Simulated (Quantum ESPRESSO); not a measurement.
# TiSe2: which magnetic order is lowest, part 2 of 2

Aim: find out which collinear order of TiSe2 costs least.

Quantum ESPRESSO 7.5; PBEsol; plane waves with GBRV 1.5 PBEsol potentials, no spin-orbit coupling.

So far: Set-up; Run 1 (ferro +); Run 2, typed as antiferro q=(0,1/2,1/2) +−.

## Step 3: Run 2, typed as antiferro q=(0,1/2,1/2) +− (continued)

Valence density in the bc plane at fractional x = 0.000, with atoms of Ti within 0.2 Å of it. It is the smooth field of the valence electrons, not physical close to the nuclei.

Values in e/Å³, 10 rows by 16 columns, each cell a mean:
```
5.6 4.7 0.8 0.2 0.2 0.2 0.5 3.3 5.6 4.7 0.8 0.2 0.2 0.2 0.5 3.3
0.5 0.5 0.3 0.2 0.3 0.4 0.3 0.3 0.5 0.5 0.3 0.2 0.3 0.4 0.3 0.3
0.2 0.1 0.1 0.1 0.2 0.4 0.4 0.3 0.2 0.1 0.1 0.1 0.2 0.4 0.4 0.3
0.2 0.1 0.0 0.0 0.1 0.1 0.2 0.2 0.2 0.1 0.0 0.0 0.1 0.1 0.2 0.2
0.1 0.1 0.0 0.0 0.0 0.0 0.1 0.1 0.1 0.1 0.0 0.0 0.0 0.0 0.1 0.1
0.1 0.1 0.1 0.0 0.0 0.0 0.0 0.1 0.1 0.1 0.1 0.0 0.0 0.0 0.0 0.1
0.2 0.3 0.3 0.2 0.1 0.1 0.1 0.1 0.2 0.3 0.3 0.2 0.1 0.1 0.1 0.1
0.3 0.4 0.4 0.3 0.2 0.1 0.1 0.2 0.3 0.4 0.4 0.3 0.2 0.1 0.1 0.2
0.7 0.3 0.3 0.3 0.3 0.3 0.9 1.4 0.7 0.3 0.3 0.3 0.3 0.3 0.9 1.4
5.0 2.4 0.3 0.2 0.2 0.3 2.5 7.0 5.0 2.4 0.3 0.2 0.2 0.3 2.5 7.0
```
Columns run along b (7.1 Å), rows up along c (7.0 Å). Atoms in or near the plane, at fractional coordinates: Ti at (0.00, 0.00), Ti at (0.50, 0.00).

## Step 4: Run 3, typed as antiferro q=(0,0,1/2) +−

The cell is doubled to 6 atoms to hold this order.

pw.in

```
&CONTROL
  calculation = 'scf'
  prefix = 'pwscf'
  outdir = './tmp'
  pseudo_dir = './pseudo'
  disk_io = 'nowf'
/
&SYSTEM
  ibrav = 0
  nat = 6
  ntyp = 3
  ecutwfc = 40
  ecutrho = 280
  nbnd = 34
  occupations = 'smearing'
  smearing = 'fd'
  degauss = 0.00367493
  nspin = 2
  starting_magnetization(1) = 0.0833
  starting_magnetization(2) = -0.0833
  starting_magnetization(3) = 0
/
&ELECTRONS
  conv_thr = 1.2d-08
  electron_maxstep = 150
  mixing_beta = 0.3
/
ATOMIC_SPECIES
Ti1    47.8670 ti_pbesol_v1.4.uspp.F.UPF
Ti2    47.8670 ti_pbesol_v1.4.uspp.F.UPF
Se     78.9710 se_pbesol_v1.uspp.F.UPF
CELL_PARAMETERS angstrom
   3.5360000000    0.0000000000    0.0000000000
  -1.7680000000    3.0622658278    0.0000000000
   0.0000000000    0.0000000000   12.0080000000
ATOMIC_POSITIONS crystal
Ti1     0.0000000000    0.0000000000    0.0000000000
Ti2     0.0000000000    0.0000000000    0.5000000000
Se      0.3333333333    0.6666666667    0.1276000000
Se      0.3333333333    0.6666666667    0.6276000000
Se      0.6666666667    0.3333333333    0.3724000000
Se      0.6666666667    0.3333333333    0.8724000000
K_POINTS automatic
6 6 3 0 0 0
```

The run is started by

```
$ OMP_NUM_THREADS=1 mpirun -n 4 pw.x -nk 4 -in pw.in > pw.out
```

Output:

```text
     [... lines left out ...]
Program PWSCF v.7.5 starts
     [... lines left out ...]
     number of atoms/cell      =            6
     [... lines left out ...]
     number of electrons       =        48.00
     number of Kohn-Sham states=           34
     kinetic-energy cutoff     =      40.0000  Ry
     charge density cutoff     =     280.0000  Ry
     scf convergence threshold =      1.2E-08
     [... lines left out ...]
     12 Sym. Ops., with inversion, found
     [... lines left out ...]
     number of k points=    17  Fermi-Dirac smearing, width (Ry)=  0.0037
     [... lines left out ...]
     iteration # 15     ecut=    40.00 Ry     beta= 0.30
     [... lines left out ...]
     Magnetic moment per site  (integrated on atomic sphere of radius R)
     atom   1 (R=0.298)  charge=  9.8621  magn= -0.0000
     atom   2 (R=0.298)  charge=  9.8618  magn=  0.0000
     atom   3 (R=0.298)  charge=  3.8795  magn=  0.0000
     atom   4 (R=0.298)  charge=  3.8793  magn= -0.0000
     atom   5 (R=0.298)  charge=  3.8793  magn= -0.0000
     atom   6 (R=0.298)  charge=  3.8795  magn=  0.0000
     [... lines left out ...]
     the Fermi energy is     7.7636 ev
!    total energy              =    -412.00641461 Ry
     estimated scf accuracy    <          5.9E-09 Ry
     smearing contrib. (-TS)   =      -0.00144071 Ry
     [... lines left out ...]
     total magnetization       =     0.00 Bohr mag/cell
     absolute magnetization    =     0.00 Bohr mag/cell
     convergence has been achieved in  15 iterations
```

Run time: 30 s. Hardware: 4 MPI ranks of AMD EPYC 9R14 (Zen 4), shared host; peak memory 0.54 GiB; 2 min of CPU time.

The spin moment in the atom's sphere vanishes on all atoms.

This step gave:

* smearing term TS: 0.01960 eV
* magnetization: 0 μB
* absolute magnetization: 0 μB
* final state: non-magnetic

## Step 5: Start 4: no spin polarisation

pw.in

```
&CONTROL
  calculation = 'scf'
  prefix = 'pwscf'
  outdir = './tmp'
  pseudo_dir = './pseudo'
  disk_io = 'nowf'
/
&SYSTEM
  ibrav = 0
  nat = 3
  ntyp = 2
  ecutwfc = 40
  ecutrho = 280
  nbnd = 19
  occupations = 'smearing'
  smearing = 'fd'
  degauss = 0.00367493
/
&ELECTRONS
  conv_thr = 6d-09
  electron_maxstep = 150
  mixing_beta = 0.3
/
ATOMIC_SPECIES
Ti     47.8670 ti_pbesol_v1.4.uspp.F.UPF
Se     78.9710 se_pbesol_v1.uspp.F.UPF
CELL_PARAMETERS angstrom
   3.5360000000    0.0000000000    0.0000000000
  -1.7680000000    3.0622658278    0.0000000000
   0.0000000000    0.0000000000    6.0040000000
ATOMIC_POSITIONS crystal
Ti      0.0000000000    0.0000000000    0.0000000000
Se      0.3333333333    0.6666666667    0.2552000000
Se      0.6666666667    0.3333333333    0.7448000000
K_POINTS automatic
6 6 6 0 0 0
```

Output:

```text
     [... lines left out ...]
Program PWSCF v.7.5 starts
     [... lines left out ...]
     number of atoms/cell      =            3
     [... lines left out ...]
     number of electrons       =        24.00
     number of Kohn-Sham states=           19
     kinetic-energy cutoff     =      40.0000  Ry
     charge density cutoff     =     280.0000  Ry
     scf convergence threshold =      6.0E-09
     [... lines left out ...]
     12 Sym. Ops., with inversion, found
     [... lines left out ...]
     number of k points=    34  Fermi-Dirac smearing, width (Ry)=  0.0037
     [... lines left out ...]
     iteration # 11     ecut=    40.00 Ry     beta= 0.30
     [... lines left out ...]
     the Fermi energy is     7.7637 ev
!    total energy              =    -206.00321105 Ry
     estimated scf accuracy    <          6.3E-10 Ry
     smearing contrib. (-TS)   =      -0.00072032 Ry
     [... lines left out ...]
     convergence has been achieved in  11 iterations
```

Elapsed: 5.7 s, on 4 MPI ranks; peak memory 0.39 GiB; 22 s of CPU time.

Read from the output:

- smearing term TS: 0.009800 eV
- final state: non-magnetic (no spin polarisation)

## Step 6: The states side by side

An order is kept where moments of 0.15 μB or more survive with the typed signs; meshes match where a doubled cell samples the same k points as the first cell.

Orders:

| start | final state | typed order kept | energy over the lowest (meV a seeded atom) | largest site moment (μB) | net moment (μB a cell of the first run) | mesh matched | CPU time (s) |
| --- | --- | --- | --- | --- | --- | --- | --- |
| ferro + | non-magnetic | no | 0.05049 | 0 | 0 | yes | 41.28 |
| antiferro q=(0,1/2,1/2) +- | non-magnetic | no | 0.04985 | 0 | 0 | yes | 159.3 |
| antiferro q=(0,0,1/2) +- | non-magnetic | no | 0.05091 | 0 | 0 | yes | 118.1 |
| no spin polarisation | non-magnetic | - | 0 | 0 | 0 | yes | 21.71 |

## Step 7: Results

```
lowest state found  : non-magnetic (from ferro +, antiferro q=(0,1/2,1/2) +-, antiferro q=(0,0,1/2) +- and no spin polarisation)
largest site moment : 0 μB
```

**Reading.** The lowest state carries no moment, and no start kept one. Only these 4 starts were compared; other wavevectors, canted and longer-period orders were not.

[Logs and program files are shortened in this print: banners, set-up blocks, solver, clock and traceback lines can be left out without a mark of their own.]

[Logs are printed without paths, hosts, clocks, repeated set-up lines and the standing remarks that a program may print on its own settings, such as how far it seeks lower states.]

[Hosts, paths, dates, database ids (printed as entryN), source tags and the programs' standing remarks are cut or masked in the printed files.]

[Where a cell is said to come from a database of computed structures, the database is the Materials Project.]
